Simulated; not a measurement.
# The gap of WSe2 (layered bulk) (P6_3/mmc): a ladder of methods and an error budget

Aim: a best estimate of the quasiparticle gap of WSe2 (layered bulk) (P6_3/mmc), with each correction and its cost laid out.

Calculated with an electronic-structure code; density functionals, hybrids, G0W0, plane waves, PAW.

**The experiments to reproduce.**

- Gap 1.65 eV: direct gap (A transition); photoreflectance; 295 K; bulk crystal (commercial Bridgman-grown bulk crystal) (“Photoacoustic and modulated reflectance studies of indirect and direct band gap in van der Waals crystals”, 2017, pmc:5684221).

- Gap 1.3 eV: indirect gap, valence band maximum at Gamma to conduction band minimum at Q (between Gamma and K); time-resolved ARPES, 1.59 eV pump and 30 eV probe; bulk crystal (“Time-resolved XUV ARPES with tunable 24–33 eV laser pulses at 30 meV resolution”, 2019, pmc:6684652).

- Gap 1.614 eV: optical gap from dominant PL peak (768 nm); photoluminescence, 532 nm excitation; 300 K; film (about 10 nm thick film by selenisation of sputtered W on SiO2/Si) (“Growth of Large Area WSe2 and Observation of Photogenerated Inversion Layer in DMOS Configuration”, 2024, arxiv:2410.19127).

This is a report of a sequence of runs, with most program output left out.

### 1. The starting structure

It takes space group P6_3/mmc (No. 194, hexagonal). Conventional cell: a = 3.320 Å, b = 3.320 Å, c = 13.080 Å, α = 90.00°, β = 90.00°, γ = 120.00°. W has 6 Se at 2.54 Å nearest. Nearest to Se lie 3 W at 2.54 Å. Farther neighbours and most contacts between anions are not listed.

The start is a generated structure, not a measured one. Spin-orbit coupling is left out unless a step names it.

### 2. Relaxing the structure

A relaxation at this level of theory: leftover forces would pass straight into the levels.

This step: DFT, PBEsol-D3(BJ), plane waves, PAW; PAW set soft_1.

File input.yaml:

```yaml
crystal:
  lattice:
    - [3.32, 0.0, 0.0]
    - [-1.66, 2.8752043406, 0.0]
    - [0.0, 0.0, 13.0799999995]
  atoms:
    - { symbol: W, position: [0.3333333333, 0.6666666667, 0.25] }
    - { symbol: Se, position: [0.6666666667, 0.3333333333, 0.377675841] }
    - { symbol: Se, position: [0.6666666667, 0.3333333333, 0.122324159] }
    - { symbol: W, position: [0.6666666667, 0.3333333333, 0.75] }
    - { symbol: Se, position: [0.3333333333, 0.6666666667, 0.877675841] }
    - { symbol: Se, position: [0.3333333333, 0.6666666667, 0.622324159] }
kpoints:
  mp_grid: { grid: [9, 9, 2] }
hamiltonian:
  xc: pbesol
  dispersion: d3bj
  pseudopotentials: { kind: paw, paw: { folder: soft_1 }, xc_functional: pbe }
scf:
  occupations: { method: fermi_dirac, width: 0.02 }
relax:
  f_tol: 0.01
  max_steps: 100
  cell: {}
```

On the command line:

```sh
> dft run input.yaml --threads 3 --pin off --max-ram 92160MiB --backend cuda --events-out ev --progress --plain --runs-dir out --devices 1 --max-vram 13GiB
```

Wall time 16 s (1 × NVIDIA H100 80GB HBM3 (shared by 6 runs) with 3 threads of AMD EPYC 7R13 (Zen 3), shared host); peak memory 0.98 GiB.

The steps of the relaxation:

```
step  energy less that of the first step (eV)  largest force component (eV/Å)  pressure (GPa)  volume (Å³)
   1                                   0.0000                          0.2343           -6.70       124.86
   2                                  -0.1320                          0.2403            4.67       110.04
   3                                  -0.2273                          0.2021           -0.25       110.60
   4                                  -0.2373                          0.0017           -0.84       113.79
   5                                  -0.2400                          0.1389            0.75       111.93
   6                                  -0.2423                          0.0001            0.00       112.21
  7*                                  -0.2397                          0.0006           -0.01       112.21
```

Relaxation steps marked * repeat the geometry before them on a plane-wave basis chosen anew for their cell, so energy and pressure can jump there.

The run keeps the 24 symmetry operations that it works with, so distortions that break them were not tested.

```
conventional cell, symmetrised  before   after   change
                         a (Å)   3.320   3.231   -2.7 %
                         b (Å)   3.320   3.231   -2.7 %
                         c (Å)  13.080  12.414   -5.1 %
              volume (Å³/atom)   20.81   18.70  -10.1 %
```

The atoms that moved most (Å, as changes of fractional coordinates times the final cell):

```
atom     dx     dy      dz  length
 Se6  0.000  0.000  -0.096   0.096
 Se5  0.000  0.000   0.096   0.096
 Se3  0.000  0.000  -0.096   0.096
 Se2  0.000  0.000   0.096   0.096
```

Final coordinates:

```cif
data_structure
_symmetry_space_group_name_H-M 'P 1'
_symmetry_Int_Tables_number 1
_cell_length_a 3.2307
_cell_length_b 3.2307
_cell_length_c 12.4137
_cell_angle_alpha 90.000
_cell_angle_beta 90.000
_cell_angle_gamma 120.000
_cell_volume 112.21
loop_
_atom_site_label
_atom_site_type_symbol
_atom_site_fract_x
_atom_site_fract_y
_atom_site_fract_z
_atom_site_occupancy
W1 W 0.33333 0.66667 0.25000 1
Se2 Se 0.66667 0.33333 0.38541 1
Se3 Se 0.66667 0.33333 0.11459 1
W4 W 0.66667 0.33333 0.75000 1
Se5 Se 0.33333 0.66667 0.88541 1
Se6 Se 0.33333 0.66667 0.61459 1
```

### 3. PBEsol bands

The cheap functional maps the bands first; the places of the edges decide which points the dearer methods must see.

This step: DFT, PBEsol, plane waves, PAW; PAW set soft_1.

File input.yaml:

```yaml
crystal:
  lattice:
    - [3.2306754271, 0.0, 0.0]
    - [-1.6153377135, 2.7978469912, 0.0]
    - [0.0, 0.0, 12.4136638]
  atoms:
    - { symbol: W, position: [0.3333333333, 0.6666666667, 0.25] }
    - { symbol: Se, position: [0.6666666667, 0.3333333333, 0.3854146476] }
    - { symbol: Se, position: [0.6666666667, 0.3333333333, 0.1145853524] }
    - { symbol: W, position: [0.6666666667, 0.3333333333, 0.75] }
    - { symbol: Se, position: [0.3333333333, 0.6666666667, 0.8854146476] }
    - { symbol: Se, position: [0.3333333333, 0.6666666667, 0.6145853524] }
kpoints:
  mp_grid: { grid: [12, 12, 2] }
  band_path:
    path:
      - [[0.0, 0.0, 0.0], [0.5, 0.0, 0.0], [0.33333333, 0.33333333, 0.0], [0.0, 0.0, 0.0], [0.0, 0.0, 0.5], [0.5, 0.0, 0.5], [0.33333333, 0.33333333, 0.5], [0.0, 0.0, 0.5]]
      - [[0.5, 0.0, 0.5], [0.5, 0.0, 0.0]]
      - [[0.33333333, 0.33333333, 0.5], [0.33333333, 0.33333333, 0.0]]
    npoints: 10
hamiltonian:
  xc: pbesol
  pseudopotentials: { kind: paw, paw: { folder: soft_1 }, xc_functional: pbe }
scf:
  occupations: { method: fermi_dirac, width: 0.02 }
  n_extra_bands: 6
output:
  eigenvalues: true
  forces: true
  stress: true
  write_density: true
  write_potential: true
  elf: true
  volumetric_format: npy
```

Elapsed: 11 s, on 1 × NVIDIA H100 80GB HBM3 (shared by 6 runs) with 3 threads; peak memory 1 GiB; 6.6 s of CPU time.

Numbers from this step:

```yaml
pressure: 4.180 GPa
filled_bands: 46
gap: 0.7057 eV
valence_top_at: Γ
conduction_bottom_at: k = (0.167, 0.167, 0.000)
least_direct_gap: 1.653 eV
```

The gap is indirect, with the least direct gap 0.95 eV higher. The pressure of 4 GPa says that this functional would expand the cell; it is kept.

Electronic bands along the path, in eV, zero at the top of the highest nominally filled band:

```
    point  band 43  band 44  band 45  band 46  band 47  band 48  band 49  band 50
        Γ    -1.48    -1.47    -0.78     0.00     2.66     2.66     2.68     2.68
  halfway    -1.82    -1.62    -1.56    -1.42     1.18     1.89     2.28     2.28
        M    -1.68    -1.46    -1.44    -1.00     2.19     2.24     2.30     2.80
  halfway    -2.88    -2.31    -1.08    -0.62     1.87     2.07     2.15     2.63
        K    -2.61    -2.61    -0.67    -0.25     1.40     1.43     1.43     2.99
  halfway    -1.75    -1.63    -1.30    -1.19     0.71     1.90     1.97     2.00
        Γ    -1.48    -1.47    -0.78     0.00     2.66     2.66     2.68     2.68
  halfway    -1.49    -1.49    -0.48    -0.04     2.66     2.66     2.66     2.66
        A    -1.53    -1.53    -0.19    -0.19     2.65     2.65     2.65     2.65
  halfway    -1.89    -1.89    -1.43    -1.43     1.68     1.68     2.07     2.07
        L    -1.53    -1.53    -1.23    -1.23     2.26     2.26     2.55     2.55
  halfway    -2.77    -2.77    -0.84    -0.84     1.98     1.98     2.56     2.56
        H    -2.98    -2.98    -0.50    -0.50     1.43     1.43     2.18     2.18
  halfway    -1.81    -1.81    -1.23    -1.23     1.22     1.22     2.18     2.18
        A    -1.53    -1.53    -0.19    -0.19     2.65     2.65     2.65     2.65
jump to L    -1.53    -1.53    -1.23    -1.23     2.26     2.26     2.55     2.55
  halfway    -1.62    -1.46    -1.39    -1.07     2.24     2.28     2.31     2.74
        M    -1.68    -1.46    -1.44    -1.00     2.19     2.24     2.30     2.80
jump to H    -2.98    -2.98    -0.50    -0.50     1.43     1.43     2.18     2.18
  halfway    -2.75    -2.75    -0.62    -0.34     1.43     1.43     1.63     2.81
        K    -2.61    -2.61    -0.67    -0.25     1.40     1.43     1.43     2.99
```

ELF in the ac plane at fractional y = 0.333, with atoms of Se and W within 0.2 Å of it. It is the smooth field of the valence electrons, not physical close to the nuclei.

Values, 24 rows by 14 columns, each cell a mean:
```
0.27 0.39 0.45 0.44 0.34 0.21 0.12 0.08 0.07 0.07 0.07 0.07 0.08 0.14
0.61 0.70 0.72 0.71 0.65 0.52 0.34 0.19 0.10 0.06 0.07 0.12 0.24 0.43
0.67 0.70 0.71 0.70 0.68 0.62 0.50 0.35 0.24 0.18 0.20 0.27 0.41 0.57
0.62 0.65 0.65 0.65 0.63 0.56 0.43 0.31 0.26 0.24 0.24 0.27 0.35 0.49
0.34 0.44 0.49 0.48 0.39 0.29 0.30 0.42 0.54 0.59 0.57 0.49 0.35 0.27
0.22 0.28 0.35 0.33 0.23 0.29 0.54 0.67 0.52 0.28 0.38 0.62 0.64 0.41
0.23 0.32 0.39 0.36 0.26 0.26 0.45 0.62 0.61 0.50 0.54 0.63 0.55 0.34
0.45 0.54 0.57 0.56 0.50 0.38 0.30 0.31 0.39 0.44 0.42 0.34 0.28 0.32
0.66 0.68 0.68 0.68 0.67 0.61 0.50 0.36 0.26 0.22 0.23 0.29 0.42 0.57
0.67 0.71 0.72 0.72 0.68 0.60 0.46 0.30 0.18 0.14 0.15 0.22 0.36 0.54
0.53 0.64 0.68 0.67 0.58 0.42 0.25 0.12 0.06 0.04 0.05 0.08 0.16 0.32
0.14 0.20 0.25 0.24 0.17 0.12 0.12 0.16 0.21 0.25 0.24 0.19 0.13 0.11
0.22 0.09 0.05 0.06 0.15 0.36 0.56 0.71 0.79 0.82 0.81 0.76 0.65 0.47
0.56 0.27 0.12 0.16 0.42 0.70 0.79 0.80 0.74 0.68 0.70 0.77 0.80 0.76
0.63 0.39 0.22 0.27 0.53 0.72 0.73 0.58 0.30 0.15 0.20 0.44 0.68 0.75
0.58 0.36 0.23 0.27 0.48 0.68 0.73 0.67 0.51 0.39 0.44 0.59 0.71 0.72
0.29 0.19 0.16 0.18 0.24 0.39 0.51 0.57 0.57 0.55 0.56 0.58 0.56 0.46
0.22 0.28 0.33 0.32 0.27 0.22 0.23 0.25 0.26 0.25 0.26 0.26 0.25 0.21
0.22 0.24 0.26 0.26 0.24 0.24 0.30 0.35 0.36 0.36 0.36 0.36 0.33 0.27
0.41 0.24 0.17 0.19 0.33 0.53 0.64 0.67 0.63 0.58 0.60 0.65 0.67 0.61
0.62 0.40 0.24 0.29 0.52 0.71 0.73 0.61 0.38 0.22 0.28 0.49 0.69 0.74
0.62 0.35 0.18 0.23 0.50 0.72 0.76 0.65 0.44 0.29 0.35 0.54 0.72 0.76
0.46 0.19 0.08 0.11 0.32 0.62 0.77 0.83 0.83 0.82 0.83 0.83 0.81 0.72
0.12 0.07 0.06 0.07 0.10 0.20 0.35 0.51 0.62 0.68 0.66 0.58 0.44 0.27
```
Columns run along a (3.2 Å), rows up along c (12.4 Å). Atoms in or near the plane, at fractional coordinates: Se at (0.67, 0.39), Se at (0.67, 0.11), W at (0.67, 0.75).

Electrostatic potential energy in the ac plane at fractional y = 0.333, with atoms of Se and W within 0.2 Å of it. With pseudopotentials it is smooth inside the atoms' cores, unlike the true potential.

Values in eV, 24 rows by 14 columns, each cell a mean:
```
 16  16  16  16  16  17  17  17  17  18  18  17  17  17
 13  10   9   9  11  14  15  17  17  17  17  17  16  15
  8   4   2   2   6  10  14  15  16  16  16  16  15  13
 10   9   7   8   9  11  11  10   8   7   7   9  11  11
 10  12  13  13  11   7  -2 -12 -20 -22 -21 -17  -7   3
  6  12  14  13   9  -3 -19 -28 -29 -29 -29 -29 -25 -11
  7  12  14  13  10   1 -14 -26 -29 -29 -29 -28 -21  -7
 11  12  12  12  11   9   5  -2  -8 -12 -10  -5   2   8
  9   6   4   4   7  11  13  13  13  13  13  13  13  12
  9   5   3   4   7  11  14  16  16  17  17  16  15  13
 14  13  12  12  14  15  16  17  17  18  18  17  17  16
 17  17  17  17  17  17  17  17  17  17  17  17  17  17
 17  17  17  17  17  16  14  12   9   8   9  11  13  15
 13  16  17  16  15  10   2  -3   0   4   2  -2  -1   6
 10  14  16  15  13   4  -4   2  15  18  17  10  -3  -2
 11  13  14  14  12   7  -1  -4   1   5   3  -2  -4   3
  9   8   6   7   8  10  10   8   5   4   4   7   9  10
  4  -1  -4  -4   1   6  10  12  14  14  14  13  12   9
  6   1  -1  -1   3   8  11  12  13  13  13  13  12  10
 11  11  10  10  11  10   7   2  -1  -2  -2   0   4   9
 10  14  15  15  12   5  -3  -1   9  14  12   4  -4   0
 11  15  16  16  13   5  -4   0  12  15  14   6  -4   0
 15  16  17  17  16  13   7   2  -1  -1  -1   0   4  10
 17  17  18  17  17  17  16  15  14  13  14  15  16  16
```
Columns run along a (3.2 Å; values clipped at the 3rd and 97th percentile), rows up along c (12.4 Å). Atoms in or near the plane, at fractional coordinates: Se at (0.67, 0.39), Se at (0.67, 0.11), W at (0.67, 0.75).

### 4. PBEsol+SOC

The many-body steps leave out spin-orbit coupling, so its effect is taken from a two-component run, with twice the bands.

This step: DFT, PBEsol with spin-orbit coupling, plane waves, PAW; PAW set soft_1.

File input.yaml:

```yaml
crystal:
  lattice:
    - [3.2306754271, 0.0, 0.0]
    - [-1.6153377135, 2.7978469912, 0.0]
    - [0.0, 0.0, 12.4136638]
  atoms:
    - { symbol: W, position: [0.3333333333, 0.6666666667, 0.25] }
    - { symbol: Se, position: [0.6666666667, 0.3333333333, 0.3854146476] }
    - { symbol: Se, position: [0.6666666667, 0.3333333333, 0.1145853524] }
    - { symbol: W, position: [0.6666666667, 0.3333333333, 0.75] }
    - { symbol: Se, position: [0.3333333333, 0.6666666667, 0.8854146476] }
    - { symbol: Se, position: [0.3333333333, 0.6666666667, 0.6145853524] }
kpoints:
  mp_grid: { grid: [12, 12, 2] }
  band_path:
    path:
      - [0.0, 0.0, 0.0]
      - [0.5, 0.0, 0.0]
      - [0.33333333, 0.33333333, 0.0]
      - [0.0, 0.0, 0.5]
      - [0.5, 0.0, 0.5]
      - [0.33333333, 0.33333333, 0.5]
      - [0.1666666667, 0.1666666667, 0.0]
    npoints: 1
hamiltonian:
  xc: pbesol
  pseudopotentials: { kind: paw_fr, paw: { folder: soft_1 }, xc_functional: pbe }
scf:
  occupations: { method: fermi_dirac, width: 0.02 }
  n_extra_bands: 12
magnetization:
  noncollinear: true
  spin_orbit: true
output:
  eigenvalues: true
  forces: true
  stress: true
```

Run time: 17 s. Hardware: 1 × NVIDIA H100 80GB HBM3 (shared by 6 runs) with 3 threads; peak memory 1.1 GiB.

This step gave:

```
pressure             : 4.190 GPa
gap                  : 0.6405 eV
valence top at       : Γ
conduction bottom at : k = (0.167, 0.167, 0.000)
least direct gap     : 1.356 eV
```

The gap stands −0.07 eV against PBEsol.

### 5. HSE06

HSE06 mixes in a quarter of exact exchange at short range. Exchange couples all pairs of k points, which makes a full band path dear, so levels are read on the mesh and at chosen points.

This step: DFT, HSE06, plane waves, PAW; PAW set soft_1.

input.yaml: that of step 4 with these lines changed.

```diff
@@ -13,3 +13,3 @@
 kpoints:
-  mp_grid: { grid: [12, 12, 2] }
+  mp_grid: { grid: [6, 6, 2] }
   band_path:
@@ -25,13 +25,8 @@
 hamiltonian:
-  xc: pbesol
-  pseudopotentials: { kind: paw_fr, paw: { folder: soft_1 }, xc_functional: pbe }
+  xc: hse06
+  pseudopotentials: { kind: paw, paw: { folder: soft_1 } }
 scf:
-  occupations: { method: fermi_dirac, width: 0.02 }
-  n_extra_bands: 12
-magnetization:
-  noncollinear: true
-  spin_orbit: true
+  occupations: { method: fixed }
+  n_extra_bands: 6
 output:
   eigenvalues: true
-  forces: true
-  stress: true
```

It took 34 s on 1 × NVIDIA H100 80GB HBM3 (shared by 6 runs) with 3 threads; peak memory 1.5 GiB.

Numbers from this step:

| Property | Result |
| --- | --- |
| gap | 1.172 eV |
| valence top at | Γ |
| conduction bottom at | k = (0.167, 0.167, 0.000) |
| least direct gap | 2.167 eV |

The gap stands +0.47 eV against PBEsol.

[end of part 1 of 2]

[Paths, hosts, dates, memory and timing lines, banners, echoed tables and standing remarks are left out of the program output.]

[Logs are printed without paths, hosts, clocks, repeated set-up lines and the standing remarks that a program may print on its own settings, such as how far it seeks lower states.]

[Runs of the session that timed out or met a known fault of the program may be left out.]

[Cells called generated may have been cut or substituted from an entry of the Crystallography Open Database or the Materials Project.]

[Hosts, paths, dates, database ids (printed as entryN), source tags and the programs' standing remarks are cut or masked in the printed files.]
